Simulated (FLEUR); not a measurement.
# Fixed-spin-moment curve of VRu with FLEUR

Wanted: E(M) for VRu, with its minima.

Main program and level: FLEUR MaX-R8.1; PBE; all-electron FLAPW, Dirac cores, scalar-relativistic bands.

## 1. The starting structure

It takes space group Pm-3m (No. 221, cubic). Conventional cell: a = 2.990 Å, b = 2.990 Å, c = 2.990 Å, α = 90.00°, β = 90.00°, γ = 90.00°. Nearest to V lie 8 Ru at 2.59 Å. Nearest to Ru lie 8 V at 2.59 Å. Farther neighbours are not listed.

Structure file:

```
V Ru
1.0
     2.99000    0.00000    0.00000
     0.00000    2.99000    0.00000
     0.00000    0.00000    2.99000
V Ru
1 1
Direct
  0.50000 0.50000 0.50000
  0.00000 0.00000 0.00000
```

## 2. The free run

The free run tells which range of moments is worth scanning.

inpgen writes inp.xml from crystal.txt; cutoffs, mixing, functional, smearing and local orbitals are then set in the file. The k list default-1 (kpts.xml, not shown) is a Γ-centred 12×12×12 mesh; where the ranks do not divide the number of points, some are split in two of half the weight. The seed on Ru dies away in this run, so the pattern is judged on the other seeded atoms.

Contents of inp.xml:

```
<?xml version="1.0" encoding="UTF-8" standalone="no"?>
<fleurInput fleurInputVersion="0.39">
   <comment>
      VRu
   </comment>
   <calculationSetup>
      <cutoffs Kmax="3.6" Gmax="10.8" GmaxXC="10.8" numbands="0"/>
      <scfLoop itmax="120" minDistance="0.00002" maxIterBroyd="15" imix="Anderson" alpha="0.05" precondParam="0.0" spinf="2.0" sdNocoIR="T"/>
      <coreElectrons ctail="T" frcor="F" kcrel="0" coretail_lmax="0"/>
      <xcFunctional name="pbe" relativisticCorrections="F"/>
      <magnetism jspins="2"/>
      <soc l_soc="F" theta="0.0" phi="0.0" spav="F"/>
      <expertModes spex="0" secvar="F"/>
      <geometryOptimization l_f="F" forcealpha="1.0" forcemix="BFGS" epsdisp="0.00001" epsforce="0.00001"/>
      <ldaU l_linMix="F" mixParam="0.05" spinf="1.0"/>
   </calculationSetup>
   <cell>
      <bzIntegration valenceElectrons="27.0" mode="hist" fermiSmearingEnergy="0.00183747">
         <kPointListSelection listName="default-1"/>
         <xi:include xmlns:xi="http://www.w3.org/2001/XInclude" href="kpts.xml"> </xi:include>
      </bzIntegration>
      <xi:include xmlns:xi="http://www.w3.org/2001/XInclude" href="sym.xml"> </xi:include>
      <bulkLattice scale="1.0">
         <bravaisMatrix>
            <row-1>    5.6502811125540005     0.0000000000000000     0.0000000000000000</row-1>
            <row-2>    0.0000000000000000     5.6502811125540005     0.0000000000000000</row-2>
            <row-3>    0.0000000000000000     0.0000000000000000     5.6502811125540005</row-3>
         </bravaisMatrix>
      </bulkLattice>
   </cell>
   <atomSpecies>
      <species name="Vanadium (1.501" element="V" atomicNumber="23">
         <mtSphere radius="2.39" gridPoints="791" logIncrement="0.015"/>
         <atomicCutoffs lmax="8" lnonsphr="6"/>
         <electronConfig flipSpins="F">
            <coreConfig>(1s1/2) (2s1/2) (2p1/2) (2p3/2)</coreConfig>
            <valenceConfig>(3s1/2) (3p1/2) (3p3/2) (4s1/2) (3d3/2) (3d5/2)</valenceConfig>
            <stateOccupation state="(3d3/2)" spinUp="0.6" spinDown="0.6"/>
            <stateOccupation state="(3d5/2)" spinUp="1.6505" spinDown="0.1495"/>
         </electronConfig>
         <energyParameters s="4" p="4" d="3" f="4"/>
         <lo type="SCLO" l="0" n="3" eDeriv="0"/>
         <lo type="SCLO" l="1" n="3" eDeriv="0"/>
      </species>
      <species name="Ruthenium 1.500" element="Ru" atomicNumber="44">
         <mtSphere radius="2.39" gridPoints="791" logIncrement="0.016"/>
         <atomicCutoffs lmax="8" lnonsphr="6"/>
         <electronConfig flipSpins="F">
            <coreConfig>(1s1/2) (2s1/2) (2p1/2) (2p3/2) (3s1/2) (3p1/2) (3p3/2) (4s1/2) (3d3/2) (3d5/2)</coreConfig>
            <valenceConfig>(4p1/2) (4p3/2) (5s1/2) (4d3/2) (4d5/2)</valenceConfig>
            <stateOccupation state="(5s1/2)" spinUp="0.5" spinDown="0.5"/>
            <stateOccupation state="(4d3/2)" spinUp="1.4" spinDown="1.4"/>
            <stateOccupation state="(4d5/2)" spinUp="2.85" spinDown="1.35"/>
         </electronConfig>
         <energyParameters s="5" p="5" d="4" f="4"/>
         <lo type="SCLO" l="1" n="4" eDeriv="0"/>
      </species>
   </atomSpecies>
   <atomGroups>
      <atomGroup species="Vanadium (1.501">
         <relPos label="                   1">1.000/2.000 1.000/2.000 1.000/2.000</relPos>
         <force calculate="T" relaxXYZ="TTT"/>
      </atomGroup>
      <atomGroup species="Ruthenium 1.500">
         <relPos label="                   2">.0000000000 .0000000000 .0000000000</relPos>
         <force calculate="T" relaxXYZ="TTT"/>
      </atomGroup>
   </atomGroups>
   <output dos="F" band="F" slice="F">
      <bandDOS minEnergy="-.5*Htr" maxEnergy="0.5*Htr" sigma="0.015" storeEVData="T"/>
      <plotting iplot="0" polar="F">
         <plot TwoD="T" vec1="  1.0  0.0  0.0" vec2="  0.0  1.0  0.0" vec3="  0.0  0.0  1.0" zero="  0.0  0.0  0.0" file="plot"/>
      </plotting>
      <moessbauerParams electricFieldGradient="F" isomerShift="F" coreHyperfine="F" valenceHyperfine="F"/>
   </output>
</fleurInput>
```

Contents of crystal.txt:

```
VRu
&input film=F cartesian=F /
2.99000000000  0.00000000000  0.00000000000
0.00000000000  2.99000000000  0.00000000000
0.00000000000  0.00000000000  2.99000000000
1.8897261246
1.0 1.0 1.0

2
23 0.50000000000  0.50000000000  0.50000000000 : 1.501
44 0.00000000000  0.00000000000  0.00000000000 : 1.500

&kpt div1=12 div2=12 div3=12 gamma=T /
```

Launch:

```
$ OMP_NUM_THREADS=1 inpgen -f crystal.txt > inpgen.log  # inp.xml is then edited as shown
$ OMP_NUM_THREADS=1 mpirun -n 4 fleur_MPI > fleur.log
```

The log of the run:

```text
Welcome to FLEUR        (www.flapw.de)
      MaX-Release 8.1          (www.max-centre.eu)

 ========== k-point set info ==========
 Selected k-point list: default-1
 k-point list type: mesh
 12 x 12 x 12
 Number of k points: 84

 ------------Calculation Setup---------------------------
 Number of MPI-tasks      :            4
 Number of PE/node        :            4
 Number of OMP-threads    :            1
 k-points in parallel     :            4
 pe's per k-point         :            1
 No of k-point loops      :           21
 Eigenvalue solver        :       lapack
 Number of basis functions:          162
 Approximate size of matrices (H+S) per k-point:         0.000 GB
 --------------------------------------------------------
 Iteration:     1   Distance:      26.99961791 me/bohr^3
 Iteration:     2   Distance:      19.09329175 me/bohr^3
 Iteration:     3   Distance:      17.29921562 me/bohr^3
 Iteration:     4   Distance:      10.19546257 me/bohr^3
 Iteration:     5   Distance:       7.42911406 me/bohr^3
 Iteration:     6   Distance:      20.11390712 me/bohr^3
 Iteration:     7   Distance:       4.96098861 me/bohr^3
 Iteration:     8   Distance:       6.22624673 me/bohr^3
 Iteration:     9   Distance:       4.27738905 me/bohr^3
 Iteration:    10   Distance:       1.84481253 me/bohr^3
[... 17 iterations left out ...]
 Iteration:    28   Distance:       0.00039647 me/bohr^3
 Iteration:    29   Distance:       0.00024537 me/bohr^3
 Iteration:    30   Distance:       0.00024260 me/bohr^3
 Iteration:    31   Distance:       0.00020742 me/bohr^3
 Iteration:    32   Distance:       0.00015789 me/bohr^3
 Iteration:    33   Distance:       0.00011768 me/bohr^3
 Iteration:    34   Distance:       0.00006739 me/bohr^3
 Iteration:    35   Distance:       0.00005005 me/bohr^3
 Iteration:    36   Distance:       0.00002760 me/bohr^3
 Iteration:    37   Distance:       0.00000793 me/bohr^3

 ********************************************************************
 Run finished successfully
 Stop message:
   all done
 ********************************************************************

--- out.xml (last complete iteration) ---
<iteration numberForCurrentRun="   37" overallNumber="   37">
         [... left out ...]
         <bandgap value="0.0126829482" units="eV"/>
         <sumValenceSingleParticleEnergies value="-11.1315199610" units="Htr"/>
         <FermiEnergy value="0.4913160651" units="Htr"/>
         <valenceDensity>
            <mtCharges spin="1">
               <mtCharge atomType="1" total="6.1376971" s="1.1735586" p="3.1767570" d="1.7550581" f="0.0253723"/>
               <mtCharge atomType="2" total="6.2002681" s="0.1775694" p="3.1433830" d="2.8540589" f="0.0211219"/>
            </mtCharges>
            <mtCharges spin="2">
               <mtCharge atomType="1" total="5.6089532" s="1.1676741" p="3.1712492" d="1.2387650" f="0.0244569"/>
               <mtCharge atomType="2" total="6.2408521" s="0.1787519" p="3.1355084" d="2.9074379" f="0.0158681"/>
            </mtCharges>
            <spinDependentCharge spin="1" total="13.7634921" interstitial="1.4255269" mtSpheres="12.3379652"/>
            <spinDependentCharge spin="2" total="13.2365079" interstitial="1.3867026" mtSpheres="11.8498053"/>
            <totalCharge value="27.0000000000"/>
         </valenceDensity>
         [... left out ...]
         <allElectronCharges>
            <spinDependentCharge spin="1" total="33.7634920" interstitial="1.4276488" mtSpheres="32.3358432"/>
            <spinDependentCharge spin="2" total="33.2365079" interstitial="1.3888250" mtSpheres="31.8476830"/>
            <totalCharge value="66.9999999824"/>
         </allElectronCharges>
         <magneticMomentsInMTSpheres units="muBohr">
            <globalMagMoment atomType="1" vec="0.00000   0.00000   0.52874"/>
            <localMagMoment atomType="1" vec="0.00000   0.00000   0.52874"/>
            <globalMagMoment atomType="2" vec="0.00000   0.00000  -0.04058"/>
            <localMagMoment atomType="2" vec="0.00000   0.00000  -0.04058"/>
         </magneticMomentsInMTSpheres>
         <moessbauerParams unitsHFF="kG" unitsIS="e/bohr^3" unitsEFG="Htr/bohr^2">
         </moessbauerParams>
         <totalEnergy value="    -5481.1955569592" units="Htr">
            <sumOfEigenvalues value="    -3247.3438898352">
               <coreElectrons value="-3236.2123698742"/>
               <valenceElectrons value="-11.1315199610"/>
            </sumOfEigenvalues>
            <densityCoulombPotentialIntegral value="-8688.8652033106"/>
            <densityEffectivePotentialIntegral value="-8922.3284509438"/>
            <chargeDenXCDenIntegral value="-179.3041403795"/>
            <FockExchangeEnergyValence value="0.0000000000"/>
            <FockExchangeEnergyCore value="0.0000000000"/>
            <atomTypeDependentContributions atomType="1">
               <electronNucleiInteractionDifferentMTs value="1127.2714073689"/>
               <MadelungTerm value="-10.7829340040"/>
            </atomTypeDependentContributions>
            <atomTypeDependentContributions atomType="2">
               <electronNucleiInteractionDifferentMTs value="5471.0720351177"/>
               <MadelungTerm value="-23.3169995424"/>
            </atomTypeDependentContributions>
            <tkbTimesEntropy value="0.0009098839"/>
            <freeEnergy value="-5481.1964668430"/>
            <extrapolationTo0K value="-5481.1960119011"/>
         </totalEnergy>
         <densityConvergence units="me/bohr^3">
            <chargeDensity spin="1" distance="0.0000040262"/>
            <chargeDensity spin="2" distance="0.0000044478"/>
            <overallChargeDensity distance="0.0000030181"/>
            <spinDensity distance="0.0000079295"/>
         </densityConvergence>
      </iteration>
```

Wall time 23 s (4 MPI ranks of Intel Xeon 6975P-C (Granite Rapids), shared host); peak memory 0.23 GiB; 91 s of CPU time.

Numbers from this step:

```
free energy                                                       : -149150.9541 eV
program's band gap on this mesh (in a metal only a level spacing) : 0.01268 eV
magnetization                                                     : 0.527 μB
final state                                                       : ferromagnetic
largest moment                                                    : 0.5287 μB
```

After 37 cycles the largest moment stands at 0.529 μB.

## 3. No spin polarisation

Edit inp.xml of step 2 so:

```diff
@@ -10,3 +10,3 @@
       <xcFunctional name="pbe" relativisticCorrections="F"/>
-      <magnetism jspins="2"/>
+      <magnetism jspins="1"/>
       <soc l_soc="F" theta="0.0" phi="0.0" spav="F"/>
@@ -31,3 +31,3 @@
    <atomSpecies>
-      <species name="Vanadium (1.501" element="V" atomicNumber="23">
+      <species name="Vanadium (V)" element="V" atomicNumber="23">
          <mtSphere radius="2.39" gridPoints="791" logIncrement="0.015"/>
@@ -37,4 +37,4 @@
             <valenceConfig>(3s1/2) (3p1/2) (3p3/2) (4s1/2) (3d3/2) (3d5/2)</valenceConfig>
-            <stateOccupation state="(3d3/2)" spinUp="0.6" spinDown="0.6"/>
-            <stateOccupation state="(3d5/2)" spinUp="1.6505" spinDown="0.1495"/>
+            <stateOccupation state="(3d3/2)" spinUp="0.600000" spinDown="0.600000"/>
+            <stateOccupation state="(3d5/2)" spinUp="0.900000" spinDown="0.900000"/>
          </electronConfig>
@@ -44,3 +44,3 @@
       </species>
-      <species name="Ruthenium 1.500" element="Ru" atomicNumber="44">
+      <species name="Ruthenium (Ru)" element="Ru" atomicNumber="44">
          <mtSphere radius="2.39" gridPoints="791" logIncrement="0.016"/>
@@ -50,5 +50,5 @@
             <valenceConfig>(4p1/2) (4p3/2) (5s1/2) (4d3/2) (4d5/2)</valenceConfig>
-            <stateOccupation state="(5s1/2)" spinUp="0.5" spinDown="0.5"/>
-            <stateOccupation state="(4d3/2)" spinUp="1.4" spinDown="1.4"/>
-            <stateOccupation state="(4d5/2)" spinUp="2.85" spinDown="1.35"/>
+            <stateOccupation state="(5s1/2)" spinUp="0.500000" spinDown="0.500000"/>
+            <stateOccupation state="(4d3/2)" spinUp="1.400000" spinDown="1.400000"/>
+            <stateOccupation state="(4d5/2)" spinUp="2.100000" spinDown="2.100000"/>
          </electronConfig>
@@ -59,3 +59,3 @@
    <atomGroups>
-      <atomGroup species="Vanadium (1.501">
+      <atomGroup species="Vanadium (V)">
          <relPos label="                   1">1.000/2.000 1.000/2.000 1.000/2.000</relPos>
@@ -63,3 +63,3 @@
       </atomGroup>
-      <atomGroup species="Ruthenium 1.500">
+      <atomGroup species="Ruthenium (Ru)">
          <relPos label="                   2">.0000000000 .0000000000 .0000000000</relPos>
```

Edit crystal.txt of step 2 so:

```diff
@@ -9,4 +9,4 @@
 2
-23 0.50000000000  0.50000000000  0.50000000000 : 1.501
-44 0.00000000000  0.00000000000  0.00000000000 : 1.500
+23 0.50000000000  0.50000000000  0.50000000000
+44 0.00000000000  0.00000000000  0.00000000000
```

The log of the run:

```text
[banner, memory and clock lines left out]
Welcome to FLEUR        (www.flapw.de)
      MaX-Release 8.1          (www.max-centre.eu)

 ========== k-point set info ==========
 Selected k-point list: default-1
 k-point list type: mesh
 12 x 12 x 12
 Number of k points: 84

 [... set-up left out ...]
 Iteration:     1   Distance:      28.19596164 me/bohr^3
 Iteration:     2   Distance:      19.17153600 me/bohr^3
 Iteration:     3   Distance:      13.52363709 me/bohr^3
 Iteration:     4   Distance:       7.10483862 me/bohr^3
 Iteration:     5   Distance:       8.56234265 me/bohr^3
 Iteration:     6   Distance:       9.91417822 me/bohr^3
 Iteration:     7   Distance:       1.52206198 me/bohr^3
 Iteration:     8   Distance:       1.56747594 me/bohr^3
[... lines left out ...]
 Iteration:    15   Distance:       0.00190785 me/bohr^3
 Iteration:    16   Distance:       0.00130806 me/bohr^3
 Iteration:    17   Distance:       0.00104118 me/bohr^3
 Iteration:    18   Distance:       0.00039022 me/bohr^3
 Iteration:    19   Distance:       0.00003969 me/bohr^3
 Iteration:    20   Distance:       0.00001017 me/bohr^3

 ********************************************************************
 Run finished successfully
 Stop message:
   all done
 ********************************************************************

--- out.xml (last complete iteration) ---
<iteration numberForCurrentRun="   20" overallNumber="   20">
         [... left out ...]
         <bandgap value="0.0183992416" units="eV"/>
         <sumValenceSingleParticleEnergies value="-11.1427205896" units="Htr"/>
         <FermiEnergy value="0.4924567591" units="Htr"/>
         [... left out ...]
         <totalEnergy value="    -5481.1954499939" units="Htr">
            <sumOfEigenvalues value="    -3247.3843635420">
               <coreElectrons value="-3236.2416429524"/>
               <valenceElectrons value="-11.1427205896"/>
            </sumOfEigenvalues>
         [... left out ...]
            <freeEnergy value="-5481.1964221020"/>
            <extrapolationTo0K value="-5481.1959360479"/>
         </totalEnergy>
         <densityConvergence units="me/bohr^3">
            <chargeDensity spin="1" distance="0.0000101717"/>
         </densityConvergence>
      </iteration>
```

Wall time 9.9 s (4 MPI ranks); peak memory 0.22 GiB; 38 s of CPU time.

This step gave:

```
free energy                                                       : -149150.9529 eV
program's band gap on this mesh (in a metal only a level spacing) : 0.01840 eV
final state                                                       : non-magnetic (no spin polarisation)
```

Its energy lies +1.2 meV a cell from the free run's.

(Part 1 of 2 ends here.)

[Logs and program files are shortened in this print: banners, set-up blocks, solver, clock and traceback lines can be left out without a mark of their own.]

[Logs are printed without paths, hosts, clocks, repeated set-up lines and the standing remarks that a program may print on its own settings, such as how far it seeks lower states.]

[Hosts, paths, dates, database ids (printed as entryN), source tags and the programs' standing remarks are cut or masked in the printed files.]

[Where a cell is said to come from a database of computed structures, the database is the Materials Project.]
